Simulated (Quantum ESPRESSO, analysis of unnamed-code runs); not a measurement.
# Al2ZnS4 (Fd-3m):H_i (+1), modes by finite differences (Quantum ESPRESSO)

Aim: the highest vibrational modes at H_i in Al2ZnS4 (Fd-3m), charge +1, from forces under small displacements. Model: a cell of 56 host atoms with 1 H put in.

Calculated with Quantum ESPRESSO 7.5; Quantum ESPRESSO plane-wave DFT, PBEsol, GBRV 1.5 PBEsol potentials; relaxation and finite-displacement force constants of a defect supercell.

## Step 1: The structure

The cell holds 57 atoms: 16 Al, 8 Zn, 32 S and 1 H. Its edges and angles: a = 9.972 Å, b = 9.972 Å, c = 9.972 Å, α = 90.0°, β = 90.0°, γ = 90.0°. It derives from Al2ZnS4. Nearest the centre at fractional (0.463, 0.537, 0.537): H57 at 0.01 Å, S26 at 1.35 Å, Al12 at 2.03 Å, Al6 at 2.03 Å, Al1 at 2.03 Å, S56 at 2.27 Å, S51 at 2.29 Å, S33 at 2.32 Å. The cell carries charge +1.

The host's cell was relaxed beforehand at this level; the supercell's shortest repeat is 10.0 Å, and it is sampled at the zone centre.

## Step 2: Relaxation

Harmonic modes want a structure without forces; the start is slightly displaced and has no symmetry.

File pw.in:

```
&CONTROL
  calculation = 'relax'
  prefix = 'pwscf'
  outdir = './tmp'
  pseudo_dir = './pseudo'
  tprnfor = .true.
  disk_io = 'low'
  nstep = 90
  forc_conv_thr = 0.00047
  etot_conv_thr = 0.0001
/
&SYSTEM
  ibrav = 0
  nat = 57
  ntyp = 4
  ecutwfc = 45
  ecutrho = 360
  nbnd = 208
  occupations = 'smearing'
  smearing = 'fd'
  degauss = 0.00073499
  tot_charge = 1
  nosym = .true.
/
&ELECTRONS
  conv_thr = 6d-08
  electron_maxstep = 100
  mixing_beta = 0.5
/
&IONS
  ion_dynamics = 'bfgs'
/
ATOMIC_SPECIES
Al    26.9815 al_pbesol_v1.uspp.F.UPF
Zn    65.3800 zn_pbesol_v1.uspp.F.UPF
S     32.0600 s_pbesol_v1.4.uspp.F.UPF
H      1.0080 h_pbesol_v1.4.uspp.F.UPF
CELL_PARAMETERS angstrom
   9.9723056973    0.0000000000    0.0000000000
   0.0000000000    9.9723056973    0.0000000000
   0.0000000000    0.0000000000    9.9723056973
ATOMIC_POSITIONS angstrom
Al     3.7396330888    3.7440958196    6.2285789930
Al     3.7262557589    8.7189474234    1.2316635138
Al     8.7266696392    3.7597178652    1.2391551144
Al     8.7164603617    8.7331151159    6.2380443660
Al     3.7411958502    1.2325811915    8.7253287078
Al     3.7500441844    6.2125278426    3.7327504001
Al     8.6972491441    1.2271951461    3.7119886109
Al     8.7222411182    6.2136793636    8.7298364506
Al     1.2488894785    1.2437342480    6.1949396652
Al     1.2384578187    6.2319635467    1.2482378470
Al     6.2097390244    1.2393719130    1.2318604260
Al     6.2205585022    6.2486045402    6.2205780407
Al     1.2460503866    3.7528804845    8.7170134787
Al     1.2448626829    8.7274244473    3.7405713631
Al     6.2143152234    3.7407567400    3.7599969878
Al     6.2094838907    8.7386582255    8.7275577956
Zn     2.4834543684    2.5230826725    2.5045103200
Zn     2.4750870908    7.4803470164    7.4878796168
Zn     7.4763975411    2.5033200783    7.4782315132
Zn     7.4892379864    7.5008071119    2.4829414906
Zn     0.0030470792   -0.0069496136    0.0019090262
Zn    -0.0178079179    4.9774633247    4.9832099091
Zn     4.9996343068    0.0171783301    4.9662999318
Zn     4.9742332132    4.9958564000   -0.0298862968
S      3.8233875408    1.1543584061    1.1746729347
S      3.8406761473    6.1370623574    6.1364419203
S      8.8127350065    1.1786706510    6.1355501845
S      8.8119327316    6.1472593947    1.1540061533
S      3.6459349208    3.6321831771    8.6348742109
S      3.6422404659    8.6525389495    3.6586905117
S      8.6346848787    3.6589198996    3.6437961409
S      8.6508289283    8.6349660395    8.6437977682
S      3.8109716901    3.8355352895    3.8050120270
S      3.7998051546    8.8119207843    8.8029890234
S      8.8189487294    3.8640064382    8.8040120898
S      8.8071287837    8.8195689967    3.8377302882
S      3.6462480932    1.3341697594    6.3339485073
S      3.6566927988    6.3079064255    1.3360709945
S      8.6355763356    1.3214414450    1.3411563008
S      8.6221776857    6.3379925636    6.3263027517
S      1.3385983116    3.6400287589    6.3216324156
S      1.3072925199    8.6180759208    1.3427013113
S      6.2914830574    3.6615933120    1.3110672672
S      6.3347626405    8.6223645774    6.3350964293
S      1.3392229824    1.3142061902    8.6537842641
S      1.3588843217    6.3224244894    3.6447854401
S      6.3210135585    1.3226314295    3.6653729856
S      6.3152681840    6.3226437068    8.6231475868
S      1.1464266135    3.8111692115    1.1746737497
S      1.1535063964    8.8309767618    6.1421704276
S      6.1315545058    3.8254348099    6.1335670929
S      6.1420899452    8.8108589349    1.1513188843
S      1.1351390897    1.1437150211    3.8551459520
S      1.1457492118    6.1261591519    8.8215478325
S      6.1630796417    1.1340073455    8.8133601097
S      6.1324897704    6.1155552666    3.8413589894
H      4.6151006702    5.3579249960    5.3455686963
K_POINTS gamma
```

Command:

```sh
$ OMP_NUM_THREADS=1 mpirun -n 4 pw.x -in pw.in > pw.out
```

The log of the run:

```text
[shortened: banners, details of potentials and solvers, and blank lines are left out]
     gamma-point specific algorithms are used
     one sub-group per band group will be used
     scalapack distributed-memory algorithm (size of sub-group:  2*  2 procs)
     bravais-lattice index     =            0
     lattice parameter (alat)  =      18.8449  a.u.
     unit-cell volume          =    6692.4225 (a.u.)^3
     number of atoms/cell      =           57
     number of atomic types    =            4
     number of electrons       =       400.00
     number of Kohn-Sham states=          208
     kinetic-energy cutoff     =      45.0000  Ry
     charge density cutoff     =     360.0000  Ry
     scf convergence threshold =      6.0E-08
     mixing beta               =       0.5000
     number of iterations used =            8  plain     mixing
     energy convergence thresh.=      1.0E-04
     force convergence thresh. =      4.7E-04
     Exchange-correlation= SLA  PW   PSX  PSC
                           (   1   4  10   8   0   0   0)
     nstep                     =           90
     crystal axes: (cart. coord. in units of alat)
               a(1) = (   1.000000   0.000000   0.000000 )
               a(2) = (   0.000000   1.000000   0.000000 )
               a(3) = (   0.000000   0.000000   1.000000 )
     PseudoPot. # 1 for Al read from file:
     al_pbesol_v1.uspp.F.UPF
     Pseudo is Ultrasoft + core correction, Zval =  3.0
[...]
PseudoPot. # 2 for Zn read from file:
     zn_pbesol_v1.uspp.F.UPF
     Pseudo is Ultrasoft, Zval = 20.0
[...]
PseudoPot. # 3 for S  read from file:
     s_pbesol_v1.4.uspp.F.UPF
     Pseudo is Ultrasoft + core correction, Zval =  6.0
[...]
PseudoPot. # 4 for H  read from file:
     h_pbesol_v1.4.uspp.F.UPF
     Pseudo is Ultrasoft, Zval =  1.0
     atomic species   valence    mass     pseudopotential
     Al                3.00    26.98150     Al( 1.00)
     Zn               20.00    65.38000     Zn( 1.00)
     S                 6.00    32.06000     S ( 1.00)
     H                 1.00     1.00800     H ( 1.00)
     No symmetry found
     site n.     atom                  positions (alat units)
         1        Al     tau(   1) = (   0.3750019   0.3754494   0.6245877  )
         2        Al     tau(   2) = (   0.3736604   0.8743161   0.1235084  )
         3        Al     tau(   3) = (   0.8750905   0.3770159   0.1242596  )
         4        Al     tau(   4) = (   0.8740667   0.8757368   0.6255368  )
[...]
number of k points=     1  Fermi-Dirac smearing, width (Ry)=  0.0007
                       cart. coord. in units 2pi/alat
        k(    1) = (   0.0000000   0.0000000   0.0000000), wk =   2.0000000
     Dense  grid:   386049 G-vectors     FFT dimensions: ( 120, 120, 120)
     Smooth grid:   136497 G-vectors     FFT dimensions: (  81,  81,  81)
     starting charge     400.9601, renormalised to     400.0000
     Self-consistent Calculation
     iteration #  1     ecut=    45.00 Ry     beta= 0.50
     total energy              =   -4570.05988017 Ry
     estimated scf accuracy    <       2.47817407 Ry
     iteration #  2     ecut=    45.00 Ry     beta= 0.50
     total energy              =   -4570.52892719 Ry
     estimated scf accuracy    <       0.37332279 Ry
     iteration #  3     ecut=    45.00 Ry     beta= 0.50
     total energy              =   -4570.61498417 Ry
     estimated scf accuracy    <       0.07963111 Ry
[...]
[... 467 further cycles ...]
[...]
estimated scf accuracy    <       0.00000009 Ry
     iteration #  4     ecut=    45.00 Ry     beta= 0.50
     total energy              =   -4570.77171195 Ry
     estimated scf accuracy    <       0.00000001 Ry
     iteration #  5     ecut=    45.00 Ry     beta= 0.50
     total energy              =   -4570.77171195 Ry
     estimated scf accuracy    <          1.3E-09 Ry
     iteration #  6     ecut=    45.00 Ry     beta= 0.50
     End of self-consistent calculation
          k = 0.0000 0.0000 0.0000 ( 17025 PWs)   bands (ev):
  -118.2395-118.1675-118.1422-118.1121-118.1120-118.0986-118.0713-118.0613
   -72.5866 -72.5617 -72.5543 -72.5026 -72.4934 -72.4914 -72.4736 -72.4698
   -72.4684 -72.4459 -72.4443 -72.4394 -72.4378 -72.4377 -72.4375 -72.4304
   -72.4259 -72.4248 -72.4018 -72.3987 -72.3986 -72.3904 -72.3895 -72.3890
    -7.4600  -6.8861  -6.6169  -6.5565  -6.5492  -6.5402  -6.5279  -6.1888
[...]
the Fermi energy is     7.7114 ev
!    total energy              =   -4570.77171195 Ry
     estimated scf accuracy    <          2.1E-10 Ry
     smearing contrib. (-TS)   =       0.00000000 Ry
     internal energy E=F+TS    =   -4570.77171195 Ry
     The total energy is F=E-TS. E is the sum of the following terms:
     one-electron contribution =   -4088.84528163 Ry
     hartree contribution      =    2200.08693334 Ry
     xc contribution           =    -672.41927101 Ry
     ewald contribution        =   -2009.59409266 Ry
     convergence has been achieved in   6 iterations
     Forces acting on atoms (cartesian axes, Ry/au):
     atom    1 type  1   force =     0.00006063    0.00017218    0.00011115
     atom    2 type  1   force =     0.00002155   -0.00000428   -0.00010417
     atom    3 type  1   force =     0.00012264    0.00031859    0.00002350
     atom    4 type  1   force =     0.00005234   -0.00009301    0.00003270
[...]
Total force =     0.001615     Total SCF correction =     0.000055
     Energy error            =      6.4E-06 Ry
     Gradient error          =      4.9E-04 Ry/Bohr
     number of scf cycles    =  62
     number of bfgs steps    =  61
     energy             old  =   -4570.7717055695 Ry
     energy             new  =   -4570.7717119543 Ry
     CASE: energy            _new < energy            _old
     new trust radius        =       0.0051609487 bohr
     new conv_thr            =       0.0000000006 Ry
ATOMIC_POSITIONS (angstrom)
Al               3.7577294966        3.6510612905        6.2612773824
Al               3.7626917562        8.7583596592        1.2436836110
Al               8.7487183706        3.7154932845        1.2500222856
Al               8.7544529654        8.7211374080        6.2349521923
[...]
Self-consistent Calculation
     iteration #  1     ecut=    45.00 Ry     beta= 0.50
     total energy              =   -4570.77171643 Ry
     estimated scf accuracy    <       0.00000203 Ry
     iteration #  2     ecut=    45.00 Ry     beta= 0.50
     total energy              =   -4570.77171672 Ry
     estimated scf accuracy    <       0.00000041 Ry
     iteration #  3     ecut=    45.00 Ry     beta= 0.50
     total energy              =   -4570.77171678 Ry
     estimated scf accuracy    <       0.00000009 Ry
     iteration #  4     ecut=    45.00 Ry     beta= 0.50
     total energy              =   -4570.77171679 Ry
     estimated scf accuracy    <       0.00000001 Ry
     iteration #  5     ecut=    45.00 Ry     beta= 0.50
     total energy              =   -4570.77171680 Ry
     estimated scf accuracy    <          1.2E-09 Ry
     iteration #  6     ecut=    45.00 Ry     beta= 0.50
     End of self-consistent calculation
          k = 0.0000 0.0000 0.0000 ( 17025 PWs)   bands (ev):
  -118.2402-118.1671-118.1418-118.1125-118.1115-118.0990-118.0718-118.0607
   -72.5872 -72.5623 -72.5549 -72.5023 -72.4930 -72.4910 -72.4732 -72.4693
   -72.4679 -72.4462 -72.4438 -72.4390 -72.4382 -72.4379 -72.4372 -72.4308
   -72.4263 -72.4253 -72.4023 -72.3992 -72.3991 -72.3897 -72.3889 -72.3883
    -7.4598  -6.8860  -6.6164  -6.5558  -6.5487  -6.5413  -6.5289  -6.1878
[...]
the Fermi energy is     7.7127 ev
!    total energy              =   -4570.77171680 Ry
     estimated scf accuracy    <          2.3E-10 Ry
     smearing contrib. (-TS)   =       0.00000000 Ry
     internal energy E=F+TS    =   -4570.77171680 Ry
     The total energy is F=E-TS. E is the sum of the following terms:
     one-electron contribution =   -4088.84729356 Ry
     hartree contribution      =    2200.08796943 Ry
     xc contribution           =    -672.41927955 Ry
     ewald contribution        =   -2009.59311312 Ry
     convergence has been achieved in   6 iterations
     Forces acting on atoms (cartesian axes, Ry/au):
     atom    1 type  1   force =     0.00007006    0.00023302    0.00005772
     atom    2 type  1   force =    -0.00007156   -0.00013547    0.00003796
     atom    3 type  1   force =     0.00000820    0.00014201    0.00008364
     atom    4 type  1   force =    -0.00007173   -0.00015605    0.00003400
[...]
Total force =     0.001356     Total SCF correction =     0.000050
     Energy error            =      4.8E-06 Ry
     Gradient error          =      4.6E-04 Ry/Bohr
     bfgs converged in  63 scf cycles and  62 bfgs steps
     (criteria: energy <  1.0E-04 Ry, force <  4.7E-04 Ry/Bohr)
     End of BFGS Geometry Optimization
     Final energy             =   -4570.7717167980 Ry
Begin final coordinates
ATOMIC_POSITIONS (angstrom)
Al               3.7577294966        3.6510612905        6.2612773824
Al               3.7626917562        8.7583596592        1.2436836110
Al               8.7487183706        3.7154932845        1.2500222856
Al               8.7544529654        8.7211374080        6.2349521923
[...]
End final coordinates
   JOB DONE.
```

Wall time 32 min (4 MPI ranks of Intel Xeon 6975P-C (Granite Rapids), shared host); peak memory 2.5 GiB; 2.2 h of CPU time.

Relaxation path (22 of 63):

```csv
step,energy less that of the first step (eV)
0,0.0000
3,-0.7499
6,-0.8683
9,-0.9177
12,-0.9362
15,-0.9443
18,-0.9522
21,-0.9698
24,-1.0236
27,-1.1575
30,-1.3251
32,-1.4702
35,-1.6636
38,-1.7903
41,-1.8848
44,-1.9601
47,-1.9909
50,-2.0010
53,-2.0047
56,-2.0060
59,-2.0064
62,-2.0066
```

The atoms that moved most (Å):

| atom | dx | dy | dz | length |
| --- | --- | --- | --- | --- |
| H57 | -1.722 | 0.945 | 0.016 | 1.964 |
| Al6 | 0.106 | -0.029 | -0.342 | 0.360 |
| S26 | -0.070 | -0.025 | 0.281 | 0.291 |
| Zn18 | -0.076 | 0.105 | 0.170 | 0.214 |
| S38 | 0.007 | 0.013 | -0.195 | 0.196 |
| Al12 | 0.136 | -0.021 | -0.036 | 0.142 |
| Zn24 | 0.094 | -0.086 | -0.030 | 0.131 |
| S30 | 0.049 | -0.098 | -0.017 | 0.110 |

First to last step the energy falls by 2.007 eV; the largest move, 1.96 Å, is that of H57.

## Step 3: Displaced atoms

Forces at +u and −u give one row of force constants by a central difference; the threshold is tighter, since small differences of forces are read.

4 atoms, the light atom and those nearest to it (Al6, S26, S46 and H57) are moved by ±0.015 Å along x, y and z, one at a time: 24 runs. The first:

File pw.in:

```
&CONTROL
  calculation = 'scf'
  prefix = 'pwscf'
  outdir = './tmp'
  pseudo_dir = './pseudo'
  tprnfor = .true.
  disk_io = 'low'
/
&SYSTEM
  ibrav = 0
  nat = 57
  ntyp = 4
  ecutwfc = 45
  ecutrho = 360
  nbnd = 208
  occupations = 'smearing'
  smearing = 'fd'
  degauss = 0.00073499
  tot_charge = 1
  nosym = .true.
/
&ELECTRONS
  conv_thr = 1d-09
  electron_maxstep = 100
  mixing_beta = 0.5
  startingpot = 'file'
  startingwfc = 'file'
/
ATOMIC_SPECIES
Al    26.9815 al_pbesol_v1.uspp.F.UPF
Zn    65.3800 zn_pbesol_v1.uspp.F.UPF
S     32.0600 s_pbesol_v1.4.uspp.F.UPF
H      1.0080 h_pbesol_v1.4.uspp.F.UPF
CELL_PARAMETERS angstrom
   9.9723056973    0.0000000000    0.0000000000
   0.0000000000    9.9723056973    0.0000000000
   0.0000000000    0.0000000000    9.9723056973
ATOMIC_POSITIONS angstrom
Al     3.7577294967    3.6510612905    6.2612773824
Al     3.7626917562    8.7583596593    1.2436836110
[... 3 atom lines left out ...]
Al     3.8710788431    6.1834297106    3.3903627353
[... 5 atom lines left out ...]
Al     6.3561535904    6.2276917031    6.1848658013
[... 13 atom lines left out ...]
S      3.7701986906    6.1115992139    6.4178273094
[... 6 atom lines left out ...]
S      3.8580906315    3.8680660787    3.8529376807
[... 23 atom lines left out ...]
H      2.8933954524    6.3028598710    5.3611226122
K_POINTS gamma
```

The log of the run:

```text
[shortened: banners, details of potentials and solvers, and blank lines are left out]
[banner, memory and clock lines left out]
     gamma-point specific algorithms are used
     one sub-group per band group will be used
     bravais-lattice index     =            0
     lattice parameter (alat)  =      18.8449  a.u.
     unit-cell volume          =    6692.4225 (a.u.)^3
     number of atoms/cell      =           57
     number of atomic types    =            4
     number of electrons       =       400.00
     number of Kohn-Sham states=          208
     kinetic-energy cutoff     =      45.0000  Ry
     charge density cutoff     =     360.0000  Ry
     scf convergence threshold =      1.0E-09
     mixing beta               =       0.5000
     number of iterations used =            8  plain     mixing
     Exchange-correlation= SLA  PW   PSX  PSC
                           (   1   4  10   8   0   0   0)
     crystal axes: (cart. coord. in units of alat)
[...]
Smooth grid:   136497 G-vectors     FFT dimensions: (  81,  81,  81)
     The initial density is read from file :
     ./tmp/pwscf.save/charge-density
     Self-consistent Calculation
     iteration #  1     ecut=    45.00 Ry     beta= 0.50
     total energy              =   -4570.77130349 Ry
     estimated scf accuracy    <       0.00094124 Ry
     iteration #  2     ecut=    45.00 Ry     beta= 0.50
[...]
total energy              =   -4570.77163669 Ry
     estimated scf accuracy    <          4.4E-09 Ry
     iteration # 10     ecut=    45.00 Ry     beta= 0.50
[...]
k = 0.0000 0.0000 0.0000 ( 17025 PWs)   bands (ev):
[...]
the Fermi energy is     7.7091 ev
!    total energy              =   -4570.77163670 Ry
     estimated scf accuracy    <          1.1E-10 Ry
[...]
convergence has been achieved in  10 iterations
     Forces acting on atoms (cartesian axes, Ry/au):
     atom    1 type  1   force =    -0.00001860    0.00028873    0.00009132
[...]
Total force =     0.007047     Total SCF correction =     0.000039
```

Elapsed: 38 s, on 4 MPI ranks; peak memory 2 GiB.

Force on H57 when it is itself moved (eV/Å):

```csv
move,Fx,Fy,Fz
−x,0.1216,-0.0158,0.1070
+x,-0.1160,0.0411,-0.1183
−y,-0.0232,0.0333,-0.0267
+y,0.0337,-0.0108,0.0253
−z,0.1113,-0.0131,0.1681
+z,-0.1141,0.0390,-0.1801
```

The 24 runs took 15 min together.

## Step 4: The modes

The force constants among the moved atoms are symmetrised, corrected on the diagonal by the sum over all atoms, weighted by the masses and diagonalised.

Frequencies (cm⁻¹): 144, 211, 222, 241, 274, 286, 300, 339, 356, 512, 777, 2233.

The highest, neighbours within 1.3 cm⁻¹ together:

```
mode (cm⁻¹)  modes  mostly on  share
       2233      1        H57   0.97
        777      1        H57   0.97
        512      1        H57   0.94
        356      1        Al6   0.96
        339      1        S46   0.69
        300      1        Al6   0.83
        286      1        Al6   0.55
        274      1        S26   0.92
```

With one mass changed (modes that lie mostly on that atom and can be followed):

```csv
atom,new mass (u),mode (cm⁻¹),with the new mass (cm⁻¹),old over new
H57,2.014,2233,1605,1.391
H57,2.014,777,558,1.393
H57,2.014,512,376,1.364
```

## Step 5: What came out

| Item | Value |
| --- | --- |
| atoms displaced | 4 |
| highest modes | 2233, 777, 512, 356 cm⁻¹ |
| highest mode lies on | H57, share 0.97 |

**Reading.** The highest mode lies at 2233 cm⁻¹, with a share of 0.97 on H57. In the relaxed cell the nearest neighbours of H57 are S26 at 1.39 Å, Al6 at 2.20 Å and S46 at 2.24 Å. A mass of 2.01 u on H57 moves the 2233 cm⁻¹ mode to 1605 cm⁻¹, a ratio of 1.391 against 1.414 for the atom alone on a fixed wall. The host's spectrum isn't part of this session; modes inside it are discrete here only because the other atoms are held. The runs told in this session's steps took 48 min of wall time together, on 4 MPI ranks. Limits: harmonic modes at zero temperature, one cell at the zone centre, and PBEsol's own bond lengths, which move frequencies by a few per cent; hydrogen in a bridge or a short hydrogen bond is strongly anharmonic, and modes on the outer displaced atoms depend on the cut.

[Logs are printed without paths, hosts, clocks, repeated set-up lines and the standing remarks that a program may print on its own settings, such as how far it seeks lower states.]

[Hosts, paths, dates, database ids (printed as entryN), source tags and the programs' standing remarks are cut or masked in the printed files.]
